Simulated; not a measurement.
**ZnS (F-43m): F_i (void), q = −1**

How does the lattice of ZnS (F-43m) respond to F_i (void) at charge −1, and which states lie at the filling edge? The model is a cell of 54 host atoms with 1 F put in.

Method: plane-wave PAW DFT, r2SCAN; relaxation and single points of a defect supercell at fixed charge in a uniform background.

### 1. Starting point

The cell holds 55 atoms: 27 Zn, 27 S and 1 F. Cell: a = 11.435 Å, b = 11.435 Å, c = 11.435 Å, α = 60.0°, β = 60.0°, γ = 60.0°. It derives from ZnS (space group F-43m). Nearest the centre at fractional (0.083, 0.750, 0.750): F55 at 0.00 Å, Zn17 at 2.33 Å, Zn13 at 2.33 Å, Zn5 at 2.33 Å, Zn35 at 2.33 Å, S52 at 2.70 Å, S48 at 2.70 Å, S54 at 2.70 Å. The cell carries charge −1.

The host's dielectric constants go in as inputs: 6.09 for the electrons alone, 9.21 with the ions, computed on the host (DFPT, PBEsol, on the r2SCAN cell), and a cell off the functional's own equilibrium shifts the ionic part.

The cell's shortest repeat is 11.4 Å.

### 2. Relaxation, r2SCAN

Each atom starts 0.05 Å or so off its site in a random direction: a symmetric start keeps its symmetry, and would miss off-centre moves and Jahn–Teller distortions. Forces are taken at one point at (¼, ¼, ¼). The cell holds 1 electron more than the neutral one, with a uniform background that keeps it neutral on the whole.

qm1.relax/input.yaml reads:

```yaml
crystal:
  lattice:
    - [0.0, 8.08548368, 8.08548368]
    - [8.08548368, 0.0, 8.08548368]
    - [8.08548368, 8.08548368, 0.0]
  atoms:
    - { symbol: Zn, position: [0.0, 0.0, 0.0] }
    - { symbol: S, position: [0.25, 0.25, 0.25] }
    - { symbol: Zn, position: [0.0, 0.0, 0.33333333] }
    - { symbol: S, position: [0.25, 0.25, 0.58333333] }
    - { symbol: Zn, position: [0.0, 0.0, 0.66666667] }
    - { symbol: S, position: [0.25, 0.25, 0.91666667] }
    - { symbol: Zn, position: [0.0, 0.33333333, 0.0] }
    - { symbol: S, position: [0.25, 0.58333333, 0.25] }
    - { symbol: Zn, position: [0.0, 0.33333333, 0.33333333] }
    - { symbol: S, position: [0.25, 0.58333333, 0.58333333] }
    - { symbol: Zn, position: [0.0, 0.33333333, 0.66666667] }
    - { symbol: S, position: [0.25, 0.58333333, 0.91666667] }
    - { symbol: Zn, position: [0.0, 0.66666667, 0.0] }
    - { symbol: S, position: [0.25, 0.91666667, 0.25] }
    - { symbol: Zn, position: [0.0, 0.66666667, 0.33333333] }
    - { symbol: S, position: [0.25, 0.91666667, 0.58333333] }
    - { symbol: Zn, position: [0.0, 0.66666667, 0.66666667] }
    - { symbol: S, position: [0.25, 0.91666667, 0.91666667] }
    - { symbol: Zn, position: [0.33333333, 0.0, 0.0] }
    - { symbol: S, position: [0.58333333, 0.25, 0.25] }
    - { symbol: Zn, position: [0.33333333, 0.0, 0.33333333] }
    - { symbol: S, position: [0.58333333, 0.25, 0.58333333] }
    - { symbol: Zn, position: [0.33333333, 0.0, 0.66666667] }
    - { symbol: S, position: [0.58333333, 0.25, 0.91666667] }
    - { symbol: Zn, position: [0.33333333, 0.33333333, 0.0] }
    - { symbol: S, position: [0.58333333, 0.58333333, 0.25] }
    - { symbol: Zn, position: [0.33333333, 0.33333333, 0.33333333] }
    - { symbol: S, position: [0.58333333, 0.58333333, 0.58333333] }
    - { symbol: Zn, position: [0.33333333, 0.33333333, 0.66666667] }
    - { symbol: S, position: [0.58333333, 0.58333333, 0.91666667] }
    - { symbol: Zn, position: [0.33333333, 0.66666667, 0.0] }
    - { symbol: S, position: [0.58333333, 0.91666667, 0.25] }
    - { symbol: Zn, position: [0.33333333, 0.66666667, 0.33333333] }
    - { symbol: S, position: [0.58333333, 0.91666667, 0.58333333] }
    - { symbol: Zn, position: [0.33333333, 0.66666667, 0.66666667] }
    - { symbol: S, position: [0.58333333, 0.91666667, 0.91666667] }
    - { symbol: Zn, position: [0.66666667, 0.0, 0.0] }
    - { symbol: S, position: [0.91666667, 0.25, 0.25] }
    - { symbol: Zn, position: [0.66666667, 0.0, 0.33333333] }
    - { symbol: S, position: [0.91666667, 0.25, 0.58333333] }
    - { symbol: Zn, position: [0.66666667, 0.0, 0.66666667] }
    - { symbol: S, position: [0.91666667, 0.25, 0.91666667] }
    - { symbol: Zn, position: [0.66666667, 0.33333333, 0.0] }
    - { symbol: S, position: [0.91666667, 0.58333333, 0.25] }
    - { symbol: Zn, position: [0.66666667, 0.33333333, 0.33333333] }
    - { symbol: S, position: [0.91666667, 0.58333333, 0.58333333] }
    - { symbol: Zn, position: [0.66666667, 0.33333333, 0.66666667] }
    - { symbol: S, position: [0.91666667, 0.58333333, 0.91666667] }
    - { symbol: Zn, position: [0.66666667, 0.66666667, 0.0] }
    - { symbol: S, position: [0.91666667, 0.91666667, 0.25] }
    - { symbol: Zn, position: [0.66666667, 0.66666667, 0.33333333] }
    - { symbol: S, position: [0.91666667, 0.91666667, 0.58333333] }
    - { symbol: Zn, position: [0.66666667, 0.66666667, 0.66666667] }
    - { symbol: S, position: [0.91666667, 0.91666667, 0.91666667] }
    - { symbol: F, position: [0.083333, 0.75, 0.75] }
  host:
    repeats: [3, 3, 3]
    atoms:
      - { symbol: Zn, position: [0.0, 0.0, 0.0] }
      - { symbol: S, position: [0.75, 0.75, 0.75] }
total_charge: -1
basis:
  ecutwfc: 500
  xc_grid: 2
hamiltonian:
  xc: r2scan
  pseudopotentials: { kind: paw, paw: { folder: soft_1 } }
kpoints:
  mp_grid: { grid: [1, 1, 1], shift: [0.25, 0.25, 0.25] }
scf:
  occupations: { method: fixed }
  max_iter: 60
output:
  forces: true
  charged_corrections:
    epsilon: 6.09
    static_epsilon: 9.21
    defect_position: [0.083333, 0.75, 0.75]
relax:
  f_tol: 0.02
  max_steps: 80
  random_displacement: { amplitude: 0.05, seed: 1150 }
checkpoint:
  write: "../qm1.relax.run"
  compress: false
  write_wavefunctions: true
  write_every: 100000
```

Started as:

```
$ dft run input.yaml --threads 4 --pin off --max-ram 15073MiB --backend cpu --events-out ev --progress --plain --runs-dir out
```

Numbers of over 12 decimals in the logs are rounded to 6 here.

The program printed:

```text
[... repeated set-up lines and file paths are left out, and long positions are rounded to six places ...]
Engine: dft, aarch64-unknown-linux-gnu
Pseudopotentials: kind: paw
Pseudopotential: Zn, paw, valence charge 12, recommended cutoff 500 eV (meta_gga), soft_1/Zn.paw
Pseudopotential: S, paw, valence charge 6, recommended cutoff 500 eV (meta_gga), soft_1/S.paw
Pseudopotential: F, paw, valence charge 7, recommended cutoff 500 eV (meta_gga), soft_1/F.paw
Functional definition: r2SCAN
  parameter k0 = 0.174
  parameter k1 = 0.065
  parameter a1 = 4.9479
  exchange = r2scan_x(k0 = k0, k1 = k1, a1 = a1)
  correlation = r2scan_c
Crystal: 55 atoms, lattice volume = 1057.178 Å³
Basis set: ecut = 500 eV, 26813 PW (Γ), exchange–correlation on 180×180×180 points (8 copies of the dense FFT grid, shifted against one another)
Bands: 302, of which v1, the nominal top of the filled ones, is band 247 counted from 1 (246 counted from 0)
Symmetry: 1 space group operations
k-points: 1
Non-local potential: Zn, projectors of the file, l = 0: 2, l = 1: 2, l = 2: 3, l = 3: 1
Non-local potential: S, projectors of the file, l = 0: 2, l = 1: 2, l = 2: 1
Non-local potential: F, projectors of the file, l = 0: 2, l = 1: 2, l = 2: 1
PAW form: soft (Blöchl's): semilocal exchange-correlation on the pseudo side does not see the compensation charge
PAW frozen core: Zn, regenerated for the run's functional (the file was generated under x = pbe(κ = 0.804, μ = 0.219515), c = pbe(β = 0.066725))
PAW frozen core: S, regenerated for the run's functional (the file was generated under x = pbe(κ = 0.804, μ = 0.219515), c = pbe(β = 0.066725))
PAW frozen core: F, regenerated for the run's functional (the file was generated under x = pbe(κ = 0.804, μ = 0.219515), c = pbe(β = 0.066725))
PAW one-centre angular grid: Zn, 590 points (default); XC on 160 Gauss nodes
PAW one-centre angular grid: S, 302 points (default); XC on 160 Gauss nodes
PAW one-centre angular grid: F, 302 points (default); XC on 160 Gauss nodes
Initial density: superposition of atomic densities (chi_scale 0.1, normalization cell, long waves kept (reshape's long-wave potential 0.70 eV rms))
Initial wavefunctions: pseudopotential atomic-orbital guess
Functional: x = r2scan, c = r2scan; τ floored in thin density (d = 2e-4 eV/Å³)
SCF iter   1: F=—  HF=-115137.640375 eV  |F-HF|=—  |Δ(HF+E_count)|=         —  Δρ=1.49e-1  dr2=4.38e2  dr2_τ=7.49e0  ethr=3.10e-3  ⟨swp⟩=5.0  Hψ=1117  notcnv=0  defer=46
preconditioner: auto → Resta (q_TF=auto, 2.403 Å⁻¹)  ε∞=5.5  [insulator: Δε(μ)=0.037 eV  Ē_g=11.973 eV  n_scr=258 (ndim 8)  ℏωp=25.4 eV  f_vac=0.000  ε∞_Penn≈5.5]
SCF iter   2: F=—  HF=-115122.861886 eV  |F-HF|=—  |Δ(HF+E_count)|=    1.48e1  Δρ=9.75e-2  dr2=6.42e1  dr2_τ=9.24e0  ethr=3.10e-3  ⟨swp⟩=5.0  Hψ=1414  notcnv=0  defer=51
SCF iter   3: F=—  HF=-115106.105151 eV  |F-HF|=—  |Δ(HF+E_count)|=    1.68e1  Δρ=4.62e-2  dr2=1.85e1  dr2_τ=5.93e-1  ethr=3.10e-3  ⟨swp⟩=4.0  Hψ=833  notcnv=0  defer=52
SCF iter   4: F=—  HF=-115101.449959 eV  |F-HF|=—  |Δ(HF+E_count)|=    4.66e0  Δρ=1.14e-2  dr2=7.70e-1  dr2_τ=3.29e-2  ethr=3.10e-3  ⟨swp⟩=4.0  Hψ=842  notcnv=0  defer=52
SCF iter   5: F=—  HF=-115101.524942 eV  |F-HF|=—  |Δ(HF+E_count)|=   7.50e-2  Δρ=8.00e-3  dr2=5.24e-1  dr2_τ=9.28e-3  ethr=1.56e-4  ⟨swp⟩=3.0  Hψ=580  notcnv=0  defer=53
SCF iter   6: F=—  HF=-115101.397026 eV  |F-HF|=—  |Δ(HF+E_count)|=   1.28e-1  Δρ=4.07e-3  dr2=1.85e-1  dr2_τ=2.38e-3  ethr=1.06e-4  ⟨swp⟩=2.0  Hψ=476  notcnv=0  defer=53
SCF iter   7: F=—  HF=-115101.353851 eV  |F-HF|=—  |Δ(HF+E_count)|=   4.32e-2  Δρ=1.06e-3  dr2=1.63e-2  dr2_τ=1.62e-4  ethr=3.75e-5  ⟨swp⟩=2.0  Hψ=504  notcnv=0  defer=53
SCF iter   8: F=—  HF=-115101.350946 eV  |F-HF|=—  |Δ(HF+E_count)|=   2.90e-3  Δρ=4.40e-4  dr2=2.58e-3  dr2_τ=3.00e-5  ethr=3.30e-6  ⟨swp⟩=2.0  Hψ=504  notcnv=0  defer=53
SCF iter   9: F=—  HF=-115101.351062 eV  |F-HF|=—  |Δ(HF+E_count)|=   1.16e-4  Δρ=2.19e-4  dr2=8.58e-4  dr2_τ=2.05e-5  ethr=5.23e-7  ⟨swp⟩=2.0  Hψ=493  notcnv=0  defer=53
SCF iter  10: F=—  HF=-115101.350863 eV  |F-HF|=—  |Δ(HF+E_count)|=   1.99e-4  Δρ=3.47e-5  dr2=1.61e-5  dr2_τ=3.74e-7  ethr=1.74e-7  ⟨swp⟩=3.0  Hψ=505  notcnv=0  defer=53
SCF iter  11: F=-115101.350861 eV  HF=-115101.350863 eV  |F-HF|=1.84e-6  |Δ(HF+E_count)|=   7.06e-7  Δρ=1.59e-5  dr2=2.25e-6  dr2_τ=4.01e-8  ethr=2.02e-9  ⟨swp⟩=5.0  Hψ=1127  notcnv=0
SCF 1 converged in 11 iterations: F = -115101.350861 eV  dr2 = 2.25e-6
  greatest PAW one-centre occupation: 0.988 electrons in one spin orbital (limit 2), on the Zn atom at site 34 (counted from 0), in its partial waves of l = 2
relax step   1: F+E_penalty+E_count = -115101.35086149 eV  Δ(F+E_penalty+E_count) = +0.000e0 eV  max|allowed force component| = 1.906e0 eV/Å  Δτ_max = 0.0000 Å  (11 SCF iters, dr2 threshold 1.00e-5 eV, accepted)
[... the SCF cycles and remarks between the steps are left out from here to the last step ...]
relax step   2: F+E_penalty+E_count = -115102.36834551 eV  Δ(F+E_penalty+E_count) = -1.017e0 eV  max|allowed force component| = 6.377e-1 eV/Å  Δτ_max = 0.1228 Å  (6 SCF iters, dr2 threshold 1.00e-4 eV, accepted)
relax step   3: F+E_penalty+E_count = -115102.64560275 eV  Δ(F+E_penalty+E_count) = -2.773e-1 eV  max|allowed force component| = 1.842e-1 eV/Å  Δτ_max = 0.0820 Å  (7 SCF iters, dr2 threshold 2.54e-5 eV, accepted)
relax step   4: F+E_penalty+E_count = -115102.66962108 eV  Δ(F+E_penalty+E_count) = -2.402e-2 eV  max|allowed force component| = 4.259e-2 eV/Å  Δτ_max = 0.0274 Å  (6 SCF iters, dr2 threshold 2.83e-6 eV, accepted)
relax step   5: F+E_penalty+E_count = -115102.66934017 eV  Δ(F+E_penalty+E_count) = +2.809e-4 eV  max|allowed force component| = 5.899e-2 eV/Å  Δτ_max = 0.0184 Å  (8 SCF iters, rejected (line search))
relax step   6: F+E_penalty+E_count = -115102.67065134 eV  Δ(F+E_penalty+E_count) = -1.030e-3 eV  max|allowed force component| = 4.511e-2 eV/Å  Δτ_max = 0.0092 Å  (7 SCF iters, accepted)
SCF iter   1: F=—  HF=-115102.668781 eV  |F-HF|=—  |Δ(HF+E_count)|=         —  Δρ=3.04e-4  dr2=5.99e-4  dr2_τ=2.64e-3  ethr=1.55e-6  ⟨swp⟩=5.0  Hψ=769  notcnv=0  defer=53
SCF iter   2: F=—  HF=-115102.670534 eV  |F-HF|=—  |Δ(HF+E_count)|=   1.75e-3  Δρ=1.67e-4  dr2=1.54e-4  dr2_τ=4.88e-6  ethr=1.21e-7  ⟨swp⟩=3.0  Hψ=579  notcnv=0  defer=53
SCF iter   3: F=—  HF=-115102.670562 eV  |F-HF|=—  |Δ(HF+E_count)|=   2.72e-5  Δρ=5.04e-5  dr2=2.00e-5  dr2_τ=8.42e-7  ethr=3.12e-8  ⟨swp⟩=2.0  Hψ=498  notcnv=0  defer=52
SCF iter   4: F=—  HF=-115102.671226 eV  |F-HF|=—  |Δ(HF+E_count)|=   6.65e-4  Δρ=2.86e-5  dr2=4.98e-6  dr2_τ=1.43e-7  ethr=4.05e-9  ⟨swp⟩=2.0  Hψ=500  notcnv=0  defer=49
SCF iter   5: F=—  HF=-115102.671225 eV  |F-HF|=—  |Δ(HF+E_count)|=   1.78e-6  Δρ=7.12e-6  dr2=6.15e-7  dr2_τ=1.35e-8  ethr=1.01e-9  ⟨swp⟩=2.0  Hψ=500  notcnv=0  defer=49
SCF iter   6: F=—  HF=-115102.671225 eV  |F-HF|=—  |Δ(HF+E_count)|=   2.03e-7  Δρ=4.04e-6  dr2=1.25e-7  dr2_τ=7.38e-9  ethr=1.25e-10  ⟨swp⟩=2.0  Hψ=500  notcnv=0  defer=49
SCF iter   7: F=-115102.671225 eV  HF=-115102.671225 eV  |F-HF|=1.70e-9  |Δ(HF+E_count)|=   6.49e-9  Δρ=1.28e-6  dr2=1.53e-8  dr2_τ=4.34e-10  ethr=2.02e-11  ⟨swp⟩=5.0  Hψ=1071  notcnv=0
SCF 7 converged in 7 iterations: F = -115102.671225 eV  dr2 = 1.53e-8
relax step   7: F+E_penalty+E_count = -115102.67122486 eV  Δ(F+E_penalty+E_count) = -5.735e-4 eV  max|allowed force component| = 1.480e-2 eV/Å  Δτ_max = 0.0106 Å  (7 SCF iters, accepted)
NSCF: frozen V_eff on 1 k-points
the band table was solved once a step of the walk had ended and its energy, with any forces and stress, was formed, with the checks that follow a solve (1342 applications of the Hamiltonian). They found nothing against the state; [...]
iter 1 solved again at ethr=3.12e-12 eV; its pass at ethr=3.10e-3 eV (dr2=1.54e-8 eV) is discarded
SCF iter   1: F=—  HF=-115102.671225 eV  |F-HF|=—  |Δ(HF+E_count)|=         —  Δρ=1.28e-6  dr2=1.53e-8  dr2_τ=4.34e-10  ethr=3.12e-12  ⟨swp⟩=3.0  Hψ=1088  notcnv=0
SCF iter   2: F=-115102.671225 eV  HF=-115102.671225 eV  |F-HF|=1.09e-9  |Δ(HF+E_count)|=   1.43e-9  Δρ=6.10e-7  dr2=5.24e-9  dr2_τ=8.37e-11  ethr=3.10e-12  ⟨swp⟩=3.0  Hψ=800  notcnv=0
SCF 8 converged in 2 iterations: F = -115102.671225 eV  dr2 = 5.24e-9
NSCF: frozen V_eff on 1 k-points
the band table was solved once a step of the walk had ended and its energy, with any forces and stress, was formed, with the checks that follow a solve (904 applications of the Hamiltonian). They found nothing against the state; [...]
SCF converged after 2 iterations
Free energy (F): -115102.671225 eV
Harris-Foulkes:  -115102.671225 eV  (|F-HF|=1.09e-9)
Internal energy: -115102.671225 eV  (E = F + TS)
E sigma→0 (E₀):  -115102.671225 eV
Fermi energy:    5.647046 eV
--- Per-component energies (eV) ---
  E_band       = -21.224787
  E_kinetic    = 7027.116354
  E_local      = -62197.970986  (includes V_loc(G=0)·N_el)
  E_nonlocal   = 23341.131871
  E_hartree    = 23840.313140
  E_xc         = -4245.820522
  E_vxc        = -3921.899475  (∫ρ·V_xc dr)
  E_paw        = -68616.289897  (= ΣΔE_a)
  E_vpaw       = -12142.544691  (= ΣTr[D̂ρ^β])
  E_aug_tail   = 0.002180  (compensation charges beyond the density's cutoff)
  E_vtau       = 192.312646  (kinetic-family band-sum trace: ∫τ·v_τ [+ j·A + Jᵃ·Aᵃ] dr)
  E_ewald      = -34243.227616
  E_core_change = -7.925748  (= ΣΔE_core)
  E_smearing   = -0.000000  (= −TS)
  E_closure    = -0.000000  (closes the sum)
  E_deformation_potential = -12.000849  (in the stress; not in F)
  Σ components = -115102.671225   (vs F -115102.671225, Δ=0.00e0)
--- Forces (eV/Å), atoms counted from 1 ---
  atom   1  Zn    -0.00051133     0.00272239     0.00210594
  atom   2  S     -0.00212629    -0.00165934     0.00070202
  [... 2 atoms left out ...]
  atom   5  Zn     0.00429169    -0.00035804    -0.00030870
  [... 4 atoms left out ...]
  atom  10  S     -0.01481433    -0.00263964     0.00112168
  [... 2 atoms left out ...]
  atom  13  Zn     0.00483787     0.00213555     0.00144771
  [... 2 atoms left out ...]
  atom  16  S      0.00049078    -0.00078851     0.00161354
  atom  17  Zn     0.00111838    -0.00272305    -0.00117930
  [... 17 atoms left out ...]
  atom  35  Zn     0.00017692     0.00113194     0.00067029
  [... 12 atoms left out ...]
  atom  48  S     -0.00025873    -0.00380849    -0.00852137
  [... 3 atoms left out ...]
  atom  52  S     -0.00191026     0.00433472    -0.00186849
  [... 1 atom left out ...]
  atom  54  S     -0.00911123    -0.00058813     0.00087491
  atom  55  F      0.01020379    -0.00243629     0.00407078
  max |Σ_I F_I| component: 5.77e-4 eV/Å
--- Charged-cell corrections in eV (Makov–Payne, q = -1.000 e, ε = 9.210) ---
  F (periodic)     = -115102.671225  (uncorrected; the corrections below are reported, never added to it)
  E_corr1          = +0.221642  (monopole, q²α_M/2εL)
  F Makov-Payne    = -115102.449583  (F + E_corr1; no measured alignment; for a localised charge, not one spread in a band: unchecked)
  no potential alignment in this run, which stands beside a crystal: run the host's input off dft write-host-input, and read the two finished runs by dft place-levels (neither reads a slab, a wire or a sheet, whose cell leaves a vacuum)
--- Band table (eV) ---
  k-point 0: bands = ["-18.0223", "-7.9958", "-7.6104", "-7.4278", [... 294 left out ...] "12.9985", "12.9990", "13.0797", "13.0806"]
--- Relaxed structure (7 steps of the walk, 6 accepted, 0 SCFs on fresh bases) ---
  F+E_penalty+E_count = -115102.67122486 eV   max|allowed force component| = 1.480e-2 eV/Å
  atoms:
    - { symbol: Zn, position: [-0.001550, 0.000683, 0.001753] }
    - { symbol: S, position: [0.248785, 0.249930, 0.251053] }
    [... 2 atoms left out ...]
    - { symbol: Zn, position: [0.004785, -0.017399, 0.672379] }
    [... 4 atoms left out ...]
    - { symbol: S, position: [0.257383, 0.575428, 0.576602] }
    [... 2 atoms left out ...]
    - { symbol: Zn, position: [0.004679, 0.671246, -0.016182] }
    [... 2 atoms left out ...]
    - { symbol: S, position: [0.256659, 0.923174, 0.576604] }
    - { symbol: Zn, position: [0.005297, 0.671906, 0.672987] }
    [... 17 atoms left out ...]
    - { symbol: Zn, position: [0.316198, 0.671276, 0.672394] }
    [... 12 atoms left out ...]
    - { symbol: S, position: [0.908866, 0.575346, 0.925127] }
    [... 3 atoms left out ...]
    - { symbol: S, position: [0.908798, 0.924094, 0.576410] }
    [... 1 atom left out ...]
    - { symbol: S, position: [0.908922, 0.923207, 0.924351] }
    - { symbol: F, position: [0.082581, 0.749037, 0.750225] }
```

The job ended after 4 min (4 threads of Arm Neoverse V1, shared host; peak memory 2.9 GiB; 15 min of CPU time).

Step by step:

```csv
step,energy less that of the first step (eV),largest force component (eV/Å)
1,0.0000,1.9065
2,-1.0175,0.6377
3,-1.2947,0.1842
4,-1.3188,0.0426
5,-1.3185,0.0590
6,-1.3198,0.0451
7,-1.3204,0.0148
```

Relaxation step 5 was tried and not accepted.

The atoms that moved most (Å, from the sites as typed, ahead of the random displacement, the mean shift of all atoms taken out):

```csv
atom,dx,dy,dz,length
Zn17,0.094,0.094,0.094,0.162
Zn5,-0.094,0.085,-0.093,0.157
Zn13,-0.094,-0.093,0.083,0.156
Zn35,0.084,-0.093,-0.093,0.155
S52,0.004,-0.120,0.005,0.120
S48,0.004,0.005,-0.119,0.119
S10,-0.118,0.005,0.004,0.118
S54,0.115,-0.001,-0.001,0.115
```

The largest force component ends at 0.0148 eV/Å, within the tolerance of 0.02 eV/Å. The energy fell by 1.32 eV, counted from the randomly displaced start.

Neighbours of F55 at the end:

```csv
atom,distance (Å)
Zn17,2.163
Zn5,2.181
Zn13,2.181
Zn35,2.181
S10,2.808
S48,2.809
S52,2.811
S12,2.814
S16,2.815
S54,2.816
```

(Part 1 of 2 ends here.)

[Logs are printed without paths, hosts, clocks, repeated set-up lines and the standing remarks that a program may print on its own settings, such as how far it seeks lower states.]

[Hosts, paths, dates, database ids (printed as entryN), source tags and the programs' standing remarks are cut or masked in the printed files.]

[A defect's name tells the site on which it was built; relaxed atoms can leave that site.]

[For some hosts the program warned that the k-mesh of the response run may be too coarse for force constants and the static dielectric constant; such warnings are not shown here.]
